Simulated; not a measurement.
# Collinear magnetic orders of EuSi2Rh2, part 2 of 2

Wanted: the moments of EuSi2Rh2 and the energy of each order that was tried.

Plane-wave spin-polarised DFT; first run at PBEsol with U = 4.8 eV on Eu f; each input names its own settings.

So far, largest site moment (μB): step 2 (start 1: ferro +) 6.84; step 3 (start 2: antiferro q=(0,0,1/2) +−) 6.83.

In doubt: couplings from runs with rigid moments are approximate, which bears on exchange couplings and what follows from them.

### Step 4. Run 3 (antiferro q=(0,1/2,0) +−)

Level of this step: PBEsol with U = 4.8 eV on Eu f; plane-wave spin-polarised DFT, collinear, default PAW files, self-consistent single point.

This order needs a doubled cell of 10 atoms.

This run holds the same structure in another cell (b 5.882 → 11.764 Å, c 11.764 → 5.882 Å).

Contents of input.yaml:

```yaml
crystal:
  lattice:
    - [-2.0487436857, 2.0487436857, 5.1187180252]
    - [4.0974873714, -4.0974873714, 10.2374360504]
    - [2.0487436857, 2.0487436857, -5.1187180252]
  atoms:
    - { symbol: Eu, position: [0.0, 0.0, 0.0], spin: 7.0 }
    - { symbol: Eu, position: [0.0, 0.5, 0.0], spin: -7.0 }
    - { symbol: Si, position: [0.62977701, 0.314888505, 0.0] }
    - { symbol: Si, position: [0.62977701, 0.814888505, 0.0] }
    - { symbol: Si, position: [0.37022299, 0.185111495, 0.0] }
    - { symbol: Si, position: [0.37022299, 0.685111495, 0.0] }
    - { symbol: Rh, position: [0.75, 0.125, 0.5] }
    - { symbol: Rh, position: [0.75, 0.625, 0.5] }
    - { symbol: Rh, position: [0.25, 0.375, 0.5] }
    - { symbol: Rh, position: [0.25, 0.875, 0.5] }
magnetization:
  spin_polarized: true
kpoints:
  mp_grid: { grid: [14, 7, 14] }
hamiltonian:
  xc: pbesol
  hubbard:
    sites: [{ species: Eu, l: f, u_eff: 4.8 }]
    projectors: ortho-atomic
scf:
  occupations: { method: fermi_dirac, width: 0.15 }
checkpoint:
  write: ground.run
  compress: false
  write_wavefunctions: false
  write_every: 100000
```

Started as:

```sh
$ dft run input.yaml --threads 4 --pin off --max-ram 8192MiB --backend cpu --events-out ev --progress --plain --runs-dir out
```

Numbers of over 12 decimals in the logs are rounded to 6 here.

The program printed:

```text
basis.fft_grid_basis auto: the FFT boxes are laid along the combinations [[1, 0, 1], [0, 1, 2], [0, 0, 1]] of the cell's own vectors, 4.097, 8.195 and 5.882 Å long. The dense box has 30×60×40 points. Along the cell's own vectors, as sized, it would have 40×80×40, 1.78 times as many. Of the 4 symmetry operations that the crystal satisfies within crystal.symmetry.tolerance (time reversal apart; of a slab, those that ke [...]
band count auto-derived: 81 (N_el = 118.0; filled up to band 59; 80 by the electrons, moments and atoms)
Engine: dft, x86_64-unknown-linux-gnu
[...]
SCF iter  12: F=—  HF=-45179.454689 eV  |F-HF|=—  |Δ(HF+E_count)|=   8.22e-5  Δρ=2.05e-4 (↑1.82e-4 ↓2.05e-4)  dr2=1.64e-4  dr2_m=2.17e-5  M=-0.000 μB ∫|m|=14.173 μB  β_m=0.74  ethr=9.29e-7  ⟨swp⟩=2.0  Hψ=99803  notcnv=0
SCF iter  13: F=—  HF=-45179.454393 eV  |F-HF|=—  |Δ(HF+E_count)|=   2.96e-4  Δρ=7.10e-5 (↑6.81e-5 ↓7.10e-5)  dr2=2.26e-5  dr2_m=2.17e-6  M=-0.000 μB ∫|m|=14.177 μB  β_m=0.72  ethr=1.39e-7  ⟨swp⟩=2.0  Hψ=92830  notcnv=0
Initial density: handed on by an earlier stage of this run
```

Elapsed: 5 min, on 4 threads of Intel Xeon Platinum 8559C (Emerald Rapids), shared host; peak memory 6.7 GiB.

Residual by cycle:

cycle, log10 residual and a bar from the least value:
```
        1        1.7 ##############################
        2        0.9 ##########################
        3       -0.4 ####################
        4       -0.5 ###################
        5       -0.9 ##################
        6       -1.9 #############
        8       -2.2 ############
        9       -2.0 ############
       10       -2.9 ########
       11       -3.0 ########
       12       -3.8 ####
       13       -4.6
```

The run was cut off at its time limit.

After 13 cycles the residual stands at 2.3e-5.

### Step 5. Run 4 (antiferro q=(1/2,1/2,1/2) +−)

The density is converged from the given moments; the state reached depends on that start.

This order needs a doubled cell of 10 atoms.

This run holds the same structure in another cell (a 5.882 → 11.764 Å, b 5.882 → 10.237 Å, c 11.764 → 4.097 Å, α 139.2 → 90.0°, β 139.2 → 69.6°, γ 59.0 → 29.5°).

input.yaml, the sections that differ from step 4:

```yaml
crystal:
  lattice:
    - [-4.0974873714, 4.0974873714, 10.2374360504]
    - [0.0, 0.0, 10.2374360504]
    - [0.0, 4.0974873714, 0.0]
  atoms:
    - { symbol: Eu, position: [0.0, 0.0, 0.0], spin: 7.0 }
    - { symbol: Eu, position: [0.5, 0.0, 0.0], spin: -7.0 }
    - { symbol: Si, position: [0.0, 0.62977701, 0.0] }
    - { symbol: Si, position: [0.5, 0.62977701, 0.0] }
    - { symbol: Si, position: [0.0, 0.37022299, 0.0] }
    - { symbol: Si, position: [0.5, 0.37022299, 0.0] }
    - { symbol: Rh, position: [0.0, 0.25, 0.5] }
    - { symbol: Rh, position: [0.5, 0.25, 0.5] }
    - { symbol: Rh, position: [0.5, 0.75, 0.5] }
    - { symbol: Rh, position: [0.0, 0.75, 0.5] }
kpoints:
  mp_grid: { grid: [7, 14, 14] }
# magnetization, hamiltonian, scf, checkpoint: as in step 4
```

The program printed:

```text
[...]
Crystal: 10 atoms, lattice volume = 171.880 Å³
Basis set: ecut = 420 eV, 3347 PW (Γ), FFT grids on a1−a2−a3, a2, a3
Bands: 81, of which v1, the nominal top of the filled ones, is band 59 counted from 1 (58 counted from 0)
Symmetry: 16 space group operations
[...]
k-points: 144 of 1372
[...]
Free energy (F): -45179.463770 eV
[...]
Internal energy: -45179.151026 eV  (E = F + TS)
E sigma→0 (E₀):  -45179.307398 eV
Entropy (-TS):   -0.312744 eV (-31.274 meV/atom)
Fermi energy:    14.847317 eV
[...]
Occupation matrices written to <dir>
[key lines of the parts left out:]
SCF converged after 21 iterations (10 of them in the search for the orbital order of the open f shells)
Magnetization: 0.0000 μB (59.0000 up, 59.0000 down)
```

The job ended after 2.3 min (4 threads; peak memory 3.4 GiB).

The run ends antiferromagnetic, with moments up to 6.83 μB, 0.237 meV an atom above the first run in free energy.

### Step 6. The states side by side

Lowest of the starts tried; no proof of the ground state. Ranking, by row:

| typed order | final state | order kept | energy over the lowest (meV an atom) | energy (meV a magnetic atom) | largest moment (μB) | net moment (μB a cell) | atoms |
| --- | --- | --- | --- | --- | --- | --- | --- |
| ferro + | ferromagnetic | yes | 0 | 0 | 6.838 | 7.054 | 5 |
| antiferro q=(1/2,1/2,1/2) +- | antiferromagnetic | yes | 0.237 | 1.186 | 6.829 | 0 | 10 |
| antiferro q=(0,0,1/2) +- | antiferromagnetic | yes | 0.249 | 1.243 | 6.83 | 0 | 10 |

### Step 7. Against a Heisenberg model

Couplings from a run on the lowest state (rigid moments), the nearest shells, then any above a tenth of the largest J:

```
 pair  distance (Å)  mean J (meV)  range within the shell (meV)
Eu–Eu          4.10         0.212                             0
Eu–Eu          5.79         0.415                             0
Eu–Eu          5.88        0.0883                             0
Eu–Eu          8.19       -0.0179                             0
Eu–Eu          8.26       -0.0520                             0
Eu–Eu          9.16       0.00883                             0
Eu–Eu         10.09      -0.00607                             0
Eu–Eu         10.24        0.0259                             0
```

With E = −Σ J e·e over ordered pairs, summed pair by pair out to 11.63 Å, the orders cost (meV a magnetic atom):

```
                 typed order  self-consistent  from the couplings
                     ferro +              0.0                 0.0
antiferro q=(1/2,1/2,1/2) +-              1.2                 0.2
    antiferro q=(0,0,1/2) +-              1.2                 2.0
```

### Step 8. Outcome

| Quantity | Value |
| --- | --- |
| lowest state found | ferromagnetic (typed ferro +) |
| largest site moment in that state | 6.84 μB |
| net moment a cell in that state | 7.05 μB |
| next state | antiferromagnetic, 1.19 meV a magnetic atom higher |

In words: Of the runs that finished, the ferromagnetic state from the start «ferro +» lies lowest, with moments up to 6.84 μB, 1.2 meV a magnetic atom below the next, an antiferromagnetic state. The two lowest states lie so close that the mesh, the functional or spin–orbit coupling could swap them. The moments on Eu change by no more than 1 % between the orders, so they keep their size. The couplings rank the orders as the self-consistent runs do; the largest miss is 0.968 meV, on an order at 1.19 meV. Not in the ranking, since the run did not finish: «antiferro q=(0,1/2,0) +−».

To bear in mind: Only free energies at a smearing of 0.15 eV are compared; with states at the Fermi level the differences shift at zero width. Only 3 distinct collinear end states were compared; further patterns, canted and longer-period orders are not in the ranking. The cell is a computed entry of a database, at its computed volume; whether it is the phase that this substance takes at low temperature was not checked, so the results belong to this structure alone. The 4f shell is half filled, so it carries no orbital moment to first order.

[Logs and program files are shortened in this print: banners, set-up blocks, solver, clock and traceback lines can be left out without a mark of their own.]

[Logs are printed without paths, hosts, clocks, repeated set-up lines and the standing remarks that a program may print on its own settings, such as how far it seeks lower states.]

[Hosts, paths, dates, database ids (printed as entryN), source tags and the programs' standing remarks are cut or masked in the printed files.]

[Where a cell is said to come from a database of computed structures, the database is the Materials Project.]
